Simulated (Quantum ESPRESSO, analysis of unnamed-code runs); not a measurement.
**LiBr (Fm-3m):H_i (+1), modes by finite differences (Quantum ESPRESSO)**

Aim: the highest vibrational modes at H_i in LiBr (Fm-3m), charge +1, from forces under small displacements. Model: a cell of 54 host atoms with 1 H put in.

Calculated with Quantum ESPRESSO 7.5; Quantum ESPRESSO plane-wave DFT, PBE, GBRV 1.5 PBE potentials; relaxation and finite-displacement force constants of a defect supercell.

## 1. Set-up

The cell holds 55 atoms: 27 Li, 27 Br and 1 H. Its edges and angles: a = 11.687 Å, b = 11.687 Å, c = 11.687 Å, α = 60.0°, β = 60.0°, γ = 60.0°. It derives from LiBr. Nearest the centre at fractional (0.417, 0.583, 0.583): H55 at 0.03 Å, Li35 at 1.38 Å, Br28 at 1.38 Å, Br34 at 3.05 Å, Br16 at 3.06 Å, Li47 at 3.07 Å, Li51 at 3.08 Å, Li29 at 3.08 Å. The cell carries charge +1.

The host's cell was relaxed beforehand at this level; the supercell's shortest repeat is 11.7 Å, and it is sampled at the zone centre.

## 2. Relaxation

Harmonic modes want a structure without forces; the start is slightly displaced and has no symmetry.

Contents of pw.in:

```
&CONTROL
  calculation = 'relax'
  prefix = 'pwscf'
  outdir = './tmp'
  pseudo_dir = './pseudo'
  tprnfor = .true.
  disk_io = 'low'
  nstep = 90
  forc_conv_thr = 0.00047
  etot_conv_thr = 0.0001
/
&SYSTEM
  ibrav = 0
  nat = 55
  ntyp = 3
  ecutwfc = 45
  ecutrho = 360
  nbnd = 143
  occupations = 'smearing'
  smearing = 'fd'
  degauss = 0.00073499
  tot_charge = 1
  nosym = .true.
/
&ELECTRONS
  conv_thr = 6d-08
  electron_maxstep = 100
  mixing_beta = 0.5
/
&IONS
  ion_dynamics = 'bfgs'
/
ATOMIC_SPECIES
Li     6.9400 li_pbe_v1.4.uspp.F.UPF
Br    79.9040 br_pbe_v1.4.uspp.F.UPF
H      1.0080 h_pbe_v1.4.uspp.F.UPF
CELL_PARAMETERS angstrom
   0.0000000000    8.2641210545    8.2641210545
   8.2641210545    0.0000000000    8.2641210545
   8.2641210545    8.2641210545    0.0000000000
ATOMIC_POSITIONS crystal
Li     0.0000212160   -0.0005187968    0.0005210296
Br     0.1661623249    0.1653710955    0.1663457468
Li     0.0007150172   -0.0016084089    0.3350509074
Br     0.1679982093    0.1659829007    0.4995575574
Li    -0.0009666492    0.0009135549    0.6659444465
Br     0.1644004243    0.1681023021    0.8331597254
Li    -0.0011163166    0.3311067626   -0.0012242912
Br     0.1659759480    0.5011830838    0.1650568748
Li    -0.0025959582    0.3313611838    0.3355899979
Br     0.1672143664    0.4996579646    0.4993642674
Li     0.0000670338    0.3314902139    0.6657324748
Br     0.1676306541    0.4975702765    0.8342949565
Li     0.0003024924    0.6653048957    0.0013027416
Br     0.1669261751    0.8331895936    0.1666076590
Li     0.0024140675    0.6667189657    0.3310574661
Br     0.1689589988    0.8312576377    0.4992675119
Li     0.0030893908    0.6649608344    0.6672081820
Br     0.1683460601    0.8327006748    0.8317891925
Li     0.3340640599   -0.0008514605    0.0005088068
Br     0.5000867722    0.1653535168    0.1691909210
Li     0.3328440093    0.0007203258    0.3329817194
Br     0.5003736304    0.1659369258    0.4985748937
Li     0.3323558522   -0.0014248211    0.6697228117
Br     0.4995000612    0.1635502140    0.8350074504
Li     0.3348061741    0.3341420691   -0.0016494238
Br     0.4987428852    0.5005881219    0.1673298646
Li     0.3345546065    0.3313351628    0.3348773804
Br     0.5004859854    0.4992948071    0.5001539902
Li     0.3324908623    0.3341548921    0.6654870222
Br     0.5020535737    0.4991318310    0.8333963691
Li     0.3336533811    0.6657297302    0.0008931140
Br     0.4995696969    0.8348225192    0.1670871691
Li     0.3332873840    0.6636483989    0.3340085330
Br     0.5007540951    0.8309458020    0.4986932565
Li     0.3344668301    0.6640235299    0.6696075716
Br     0.5012000921    0.8330280974    0.8325060648
Li     0.6672773838    0.0006643059   -0.0009844961
Br     0.8318515380    0.1680047420    0.1662722628
Li     0.6659134719    0.0012248222    0.3321725594
Br     0.8351690722    0.1651807761    0.4999286352
Li     0.6659415944    0.0005097865    0.6663189781
Br     0.8344488591    0.1662097224    0.8301642181
Li     0.6677821021    0.3290486018    0.0004212226
Br     0.8325862081    0.5021610525    0.1658791513
Li     0.6662867375    0.3359805612    0.3309237917
Br     0.8317166203    0.5011195345    0.5014972722
Li     0.6669237733    0.3350702441    0.6646395854
Br     0.8330596247    0.4988338162    0.8335141276
Li     0.6672161056    0.6683989029   -0.0028686059
Br     0.8343618763    0.8323289755    0.1673913440
Li     0.6664919541    0.6658245178    0.3329150876
Br     0.8327133512    0.8334089350    0.4999388447
Li     0.6686866513    0.6676489207    0.6631821961
Br     0.8332920093    0.8339869300    0.8314613980
H      0.4138810246    0.5857404926    0.5834798121
K_POINTS gamma
```

Started as:

```bash
$ OMP_NUM_THREADS=1 mpirun -n 4 pw.x -in pw.in > pw.out
```

The program printed:

```text
[shortened: banners, details of potentials and solvers, and blank lines are left out]
     gamma-point specific algorithms are used
     bravais-lattice index     =            0
     lattice parameter (alat)  =      22.0857  a.u.
     unit-cell volume          =    7617.5727 (a.u.)^3
     number of atoms/cell      =           55
     number of atomic types    =            3
     number of electrons       =       270.00
     number of Kohn-Sham states=          143
     kinetic-energy cutoff     =      45.0000  Ry
     charge density cutoff     =     360.0000  Ry
     scf convergence threshold =      6.0E-08
     mixing beta               =       0.5000
     number of iterations used =            8  plain     mixing
     energy convergence thresh.=      1.0E-04
     force convergence thresh. =      4.7E-04
     Exchange-correlation=  SLA  PW   PBX  PBC
                           (   1   4   3   4   0   0   0)
     nstep                     =           90
     crystal axes: (cart. coord. in units of alat)
               a(1) = (   0.000000   0.707107   0.707107 )
               a(2) = (   0.707107   0.000000   0.707107 )
               a(3) = (   0.707107   0.707107   0.000000 )
     PseudoPot. # 1 for Li read from file:
     li_pbe_v1.4.uspp.F.UPF
     Pseudo is Ultrasoft, Zval =  3.0
     PseudoPot. # 2 for Br read from file:
     br_pbe_v1.4.uspp.F.UPF
     Pseudo is Ultrasoft + core correction, Zval =  7.0
[...]
PseudoPot. # 3 for H  read from file:
     h_pbe_v1.4.uspp.F.UPF
     Pseudo is Ultrasoft, Zval =  1.0
     atomic species   valence    mass     pseudopotential
     Li                3.00     6.94000     Li( 1.00)
     Br                7.00    79.90400     Br( 1.00)
     H                 1.00     1.00800     H ( 1.00)
     No symmetry found
     site n.     atom                  positions (alat units)
         1        Li     tau(   1) = (   0.0000016   0.0003834  -0.0003518  )
         2        Br     tau(   2) = (   0.2345592   0.2351187   0.2344295  )
         3        Li     tau(   3) = (   0.2357795   0.2374224  -0.0006317  )
         4        Br     tau(   4) = (   0.4706082   0.4720332   0.2361603  )
[...]
number of k points=     1  Fermi-Dirac smearing, width (Ry)=  0.0007
                       cart. coord. in units 2pi/alat
        k(    1) = (   0.0000000   0.0000000   0.0000000), wk =   2.0000000
     Dense  grid:   439384 G-vectors     FFT dimensions: ( 135, 135, 135)
     Smooth grid:   155190 G-vectors     FFT dimensions: (  96,  96,  96)
     starting charge     258.8294, renormalised to     270.0000
     Self-consistent Calculation
     iteration #  1     ecut=    45.00 Ry     beta= 0.50
     total energy              =   -1662.76123185 Ry
     estimated scf accuracy    <       0.63633711 Ry
     iteration #  2     ecut=    45.00 Ry     beta= 0.50
     total energy              =   -1662.79565172 Ry
     estimated scf accuracy    <       0.10935404 Ry
     iteration #  3     ecut=    45.00 Ry     beta= 0.50
     total energy              =   -1662.80509916 Ry
     estimated scf accuracy    <       0.01376123 Ry
[...]
estimated scf accuracy    <       0.00000009 Ry
[... 396 further cycles ...]
     iteration #  5     ecut=    45.00 Ry     beta= 0.50
     total energy              =   -1662.96733863 Ry
     estimated scf accuracy    <          5.2E-09 Ry
     iteration #  6     ecut=    45.00 Ry     beta= 0.50
     total energy              =   -1662.96733863 Ry
     estimated scf accuracy    <          1.1E-09 Ry
     iteration #  7     ecut=    45.00 Ry     beta= 0.50
     End of self-consistent calculation
          k = 0.0000 0.0000 0.0000 ( 19391 PWs)   bands (ev):
   -42.4673 -42.4584 -42.4577 -42.4466 -42.4301 -42.4250 -42.3996 -42.3755
   -42.3673 -42.3664 -42.3629 -42.3625 -42.3620 -42.3571 -42.3557 -42.3492
   -42.3474 -42.3314 -42.3309 -42.3302 -42.3285 -42.3284 -42.3252 -42.3243
   -42.3240 -42.2835 -42.2818 -12.2508 -11.5752 -11.3543 -11.1146 -11.0936
[...]
the Fermi energy is     4.8699 ev
!    total energy              =   -1662.96733864 Ry
     estimated scf accuracy    <          7.3E-11 Ry
     smearing contrib. (-TS)   =       0.00000000 Ry
     internal energy E=F+TS    =   -1662.96733864 Ry
     The total energy is F=E-TS. E is the sum of the following terms:
     one-electron contribution =    -237.05724048 Ry
     hartree contribution      =     182.09529788 Ry
     xc contribution           =    -799.91296519 Ry
     ewald contribution        =    -808.09243085 Ry
     convergence has been achieved in   7 iterations
     Forces acting on atoms (cartesian axes, Ry/au):
     atom    1 type  1   force =    -0.00006402   -0.00001999    0.00013048
     atom    2 type  2   force =     0.00005538   -0.00005699    0.00003160
     atom    3 type  1   force =    -0.00011911    0.00026339   -0.00000418
     atom    4 type  2   force =     0.00000688    0.00004006    0.00000939
[...]
Total force =     0.002339     Total SCF correction =     0.000019
     Energy error            =      1.6E-05 Ry
     Gradient error          =      5.3E-04 Ry/Bohr
     number of scf cycles    =  57
     number of bfgs steps    =  56
     energy             old  =   -1662.9673228175 Ry
     energy             new  =   -1662.9673386351 Ry
     CASE: energy            _new < energy            _old
     new trust radius        =       0.0054729614 bohr
     new conv_thr            =       0.0000000006 Ry
ATOMIC_POSITIONS (crystal)
Li               0.0007584015       -0.0010867368        0.0013834173
Br               0.1657501576        0.1577592277        0.1743202184
Li              -0.0139867163        0.0138998789        0.3197014767
Br               0.1657939171        0.1575527004        0.5045909660
[...]
Self-consistent Calculation
     iteration #  1     ecut=    45.00 Ry     beta= 0.50
     total energy              =   -1662.96734579 Ry
     estimated scf accuracy    <       0.00000800 Ry
     iteration #  2     ecut=    45.00 Ry     beta= 0.50
     total energy              =   -1662.96734783 Ry
     estimated scf accuracy    <       0.00000163 Ry
     iteration #  3     ecut=    45.00 Ry     beta= 0.50
     total energy              =   -1662.96734816 Ry
     estimated scf accuracy    <       0.00000012 Ry
[...]
estimated scf accuracy    <       0.00000003 Ry
     iteration #  5     ecut=    45.00 Ry     beta= 0.50
     total energy              =   -1662.96734821 Ry
     estimated scf accuracy    <          1.9E-09 Ry
     iteration #  6     ecut=    45.00 Ry     beta= 0.50
     total energy              =   -1662.96734821 Ry
     estimated scf accuracy    <          8.3E-10 Ry
     iteration #  7     ecut=    45.00 Ry     beta= 0.50
     End of self-consistent calculation
          k = 0.0000 0.0000 0.0000 ( 19391 PWs)   bands (ev):
   -42.4675 -42.4572 -42.4557 -42.4458 -42.4316 -42.4253 -42.3992 -42.3740
   -42.3673 -42.3666 -42.3636 -42.3620 -42.3616 -42.3568 -42.3566 -42.3514
   -42.3487 -42.3310 -42.3306 -42.3293 -42.3287 -42.3282 -42.3266 -42.3255
   -42.3249 -42.2839 -42.2823 -12.2502 -11.5736 -11.3548 -11.1152 -11.0942
[...]
the Fermi energy is     4.8692 ev
!    total energy              =   -1662.96734821 Ry
     estimated scf accuracy    <          6.9E-11 Ry
     smearing contrib. (-TS)   =       0.00000000 Ry
     internal energy E=F+TS    =   -1662.96734821 Ry
     The total energy is F=E-TS. E is the sum of the following terms:
     one-electron contribution =    -237.05579940 Ry
     hartree contribution      =     182.09454525 Ry
     xc contribution           =    -799.91280230 Ry
     ewald contribution        =    -808.09329176 Ry
     convergence has been achieved in   7 iterations
     Forces acting on atoms (cartesian axes, Ry/au):
     atom    1 type  1   force =    -0.00006966   -0.00004051    0.00011640
     atom    2 type  2   force =     0.00004988   -0.00004650    0.00003574
     atom    3 type  1   force =    -0.00008313    0.00030124   -0.00001107
     atom    4 type  2   force =    -0.00000706    0.00001898    0.00003358
[...]
Total force =     0.002247     Total SCF correction =     0.000023
     Energy error            =      9.6E-06 Ry
     Gradient error          =      4.7E-04 Ry/Bohr
     bfgs converged in  58 scf cycles and  57 bfgs steps
     (criteria: energy <  1.0E-04 Ry, force <  4.7E-04 Ry/Bohr)
     End of BFGS Geometry Optimization
     Final energy             =   -1662.9673482081 Ry
Begin final coordinates
ATOMIC_POSITIONS (crystal)
Li               0.0007584015       -0.0010867368        0.0013834173
Br               0.1657501576        0.1577592277        0.1743202184
Li              -0.0139867163        0.0138998789        0.3197014767
Br               0.1657939171        0.1575527004        0.5045909660
[...]
End final coordinates
   JOB DONE.
```

Elapsed: 39 min, on 4 MPI ranks of Arm Neoverse V1, shared host; peak memory 2.4 GiB.

Step by step (22 of 58):

| step | energy less that of the first step (eV) |
| --- | --- |
| 0 | 0.0000 |
| 3 | -1.1402 |
| 5 | -1.4830 |
| 8 | -1.6543 |
| 11 | -1.6923 |
| 14 | -1.7246 |
| 16 | -1.7372 |
| 19 | -1.7761 |
| 22 | -1.8340 |
| 24 | -1.8838 |
| 27 | -1.9631 |
| 30 | -2.0239 |
| 33 | -2.0937 |
| 35 | -2.1098 |
| 38 | -2.1290 |
| 41 | -2.1374 |
| 43 | -2.1417 |
| 46 | -2.1431 |
| 49 | -2.1450 |
| 52 | -2.1456 |
| 54 | -2.1464 |
| 57 | -2.1471 |

The atoms that moved most (Å):

| atom | dx | dy | dz | length |
| --- | --- | --- | --- | --- |
| H55 | -0.111 | -1.250 | 0.007 | 1.255 |
| Li35 | 0.305 | 0.272 | -0.001 | 0.409 |
| Li33 | -0.262 | -0.306 | 0.019 | 0.403 |
| Br16 | -0.234 | 0.251 | -0.004 | 0.343 |
| Li5 | 0.249 | 0.034 | 0.000 | 0.252 |
| Li3 | 0.001 | -0.248 | 0.007 | 0.248 |
| Li47 | 0.041 | 0.223 | -0.017 | 0.227 |
| Li45 | -0.192 | 0.002 | -0.020 | 0.193 |

First to last step the energy falls by 2.147 eV; the largest move, 1.26 Å, is that of H55.

## 3. Displaced atoms

Forces at +u and −u give one row of force constants by a central difference; the threshold is tighter, since small differences of forces are read.

5 atoms, the light atom and those nearest to it (Br16, Br28, Li33, Li35 and H55) are moved by ±0.015 Å along x, y and z, one at a time: 30 runs. The first:

Contents of pw.in:

```
&CONTROL
  calculation = 'scf'
  prefix = 'pwscf'
  outdir = './tmp'
  pseudo_dir = './pseudo'
  tprnfor = .true.
  disk_io = 'low'
/
&SYSTEM
  ibrav = 0
  nat = 55
  ntyp = 3
  ecutwfc = 45
  ecutrho = 360
  nbnd = 143
  occupations = 'smearing'
  smearing = 'fd'
  degauss = 0.00073499
  tot_charge = 1
  nosym = .true.
/
&ELECTRONS
  conv_thr = 1d-09
  electron_maxstep = 100
  mixing_beta = 0.5
  startingpot = 'file'
  startingwfc = 'file'
/
ATOMIC_SPECIES
Li     6.9400 li_pbe_v1.4.uspp.F.UPF
Br    79.9040 br_pbe_v1.4.uspp.F.UPF
H      1.0080 h_pbe_v1.4.uspp.F.UPF
CELL_PARAMETERS angstrom
   0.0000000000    8.2641210545    8.2641210545
   8.2641210545    0.0000000000    8.2641210545
   8.2641210545    8.2641210545    0.0000000000
ATOMIC_POSITIONS crystal
Li     0.0007584015   -0.0010867368    0.0013834173
Br     0.1657501576    0.1577592277    0.1743202184
[... 9 atom lines left out ...]
Br     0.1694536313    0.4961989518    0.8378540163
[... 3 atom lines left out ...]
Br     0.1971435201    0.8025551992    0.5014765041
[... 11 atom lines left out ...]
Br     0.4900984766    0.5098380633    0.5013875637
[... 5 atom lines left out ...]
Br     0.5034974851    0.8302640487    0.5038216680
Li     0.3323551638    0.6659734278    0.7046216080
[... 19 atom lines left out ...]
H      0.3453539124    0.6551097661    0.5007354259
K_POINTS gamma
```

The program printed:

```text
[shortened: banners, details of potentials and solvers, and blank lines are left out]
[banner, memory and clock lines left out]
     gamma-point specific algorithms are used
     bravais-lattice index     =            0
     lattice parameter (alat)  =      22.0857  a.u.
     unit-cell volume          =    7617.5727 (a.u.)^3
     number of atoms/cell      =           55
     number of atomic types    =            3
     number of electrons       =       270.00
     number of Kohn-Sham states=          143
     kinetic-energy cutoff     =      45.0000  Ry
     charge density cutoff     =     360.0000  Ry
     scf convergence threshold =      1.0E-09
     mixing beta               =       0.5000
     number of iterations used =            8  plain     mixing
     Exchange-correlation=  SLA  PW   PBX  PBC
                           (   1   4   3   4   0   0   0)
     crystal axes: (cart. coord. in units of alat)
               a(1) = (   0.000000   0.707107   0.707107 )
[...]
The initial density is read from file :
     ./tmp/pwscf.save/charge-density
     Self-consistent Calculation
     iteration #  1     ecut=    45.00 Ry     beta= 0.50
     total energy              =   -1662.96432410 Ry
     estimated scf accuracy    <       0.01126655 Ry
     iteration #  2     ecut=    45.00 Ry     beta= 0.50
[...]
total energy              =   -1662.96732397 Ry
     estimated scf accuracy    <       0.00000001 Ry
     iteration #  9     ecut=    45.00 Ry     beta= 0.50
[...]
k = 0.0000 0.0000 0.0000 ( 19391 PWs)   bands (ev):
   -42.4644 -42.4632 -42.4585 -42.4485 -42.4290 -42.4216 -42.3990 -42.3763
[...]
the Fermi energy is     4.8688 ev
!    total energy              =   -1662.96732397 Ry
     estimated scf accuracy    <          5.5E-10 Ry
[...]
convergence has been achieved in   9 iterations
     Forces acting on atoms (cartesian axes, Ry/au):
     atom    1 type  1   force =    -0.00010310   -0.00004447    0.00011635
[...]
Total force =     0.004339     Total SCF correction =     0.000045
```

Elapsed: 45 s, on 4 MPI ranks; peak memory 2.1 GiB; 3 min of CPU time.

Force on H55 when it is itself moved (eV/Å):

| move | Fx | Fy | Fz |
| --- | --- | --- | --- |
| −x | 0.0525 | -0.0229 | -0.0071 |
| +x | -0.0360 | 0.0010 | -0.0071 |
| −y | -0.0036 | 0.0337 | -0.0071 |
| +y | 0.0203 | -0.0554 | -0.0070 |
| −z | 0.0082 | -0.0108 | 0.0158 |
| +z | 0.0081 | -0.0107 | -0.0299 |

The 30 runs took 22 min together.

## 4. The modes

The force constants among the moved atoms are symmetrised, corrected on the diagonal by the sum over all atoms, weighted by the masses and diagonalised.

Frequencies (cm⁻¹): 42, 64, 65, 71, 74, 142, 144, 204, 252, 265, 269, 288, 644, 770, 1017.

The highest, neighbours within 1.3 cm⁻¹ together:

| mode (cm⁻¹) | modes | mostly on | share |
| --- | --- | --- | --- |
| 1017 | 1 | H55 | 0.98 |
| 770 | 1 | H55 | 0.98 |
| 644 | 1 | H55 | 0.99 |
| 288 | 1 | 2 Li atoms | 1.00 |
| 269 | 1 | 2 Li atoms | 1.00 |
| 265 | 1 | Li35 | 0.80 |
| 252 | 1 | 2 Li atoms | 0.98 |
| 204 | 1 | 2 Br atoms | 0.99 |

With one mass changed (modes that lie mostly on that atom and can be followed):

| atom | new mass (u) | mode (cm⁻¹) | with the new mass (cm⁻¹) | old over new |
| --- | --- | --- | --- | --- |
| H55 | 2.014 | 1017 | 728 | 1.398 |
| H55 | 2.014 | 770 | 549 | 1.401 |
| H55 | 2.014 | 644 | 457 | 1.408 |

## 5. Outcome

| Item | Value |
| --- | --- |
| atoms displaced | 5 |
| highest modes | 1017, 770, 644, 288 cm⁻¹ |
| highest mode lies on | H55, share 0.98 |

**Reading.** The highest mode lies at 1017 cm⁻¹, with a share of 0.98 on H55. In the relaxed cell the nearest neighbours of H55 are Br28 at 1.69 Å, Br16 at 1.72 Å and Li35 at 2.37 Å. A mass of 2.01 u on H55 moves the 1017 cm⁻¹ mode to 728 cm⁻¹, a ratio of 1.398 against 1.414 for the atom alone on a fixed wall. The host's spectrum isn't part of this session; modes inside it are discrete here only because the other atoms are held. The runs told in this session's steps took 61 min of wall time together, on 4 MPI ranks. Limits: harmonic modes at zero temperature, one cell at the zone centre, and PBE's own bond lengths, which move frequencies by a few per cent; hydrogen in a bridge or a short hydrogen bond is strongly anharmonic, and modes on the outer displaced atoms depend on the cut.

[Logs are printed without paths, hosts, clocks, repeated set-up lines and the standing remarks that a program may print on its own settings, such as how far it seeks lower states.]

[Hosts, paths, dates, database ids (printed as entryN), source tags and the programs' standing remarks are cut or masked in the printed files.]
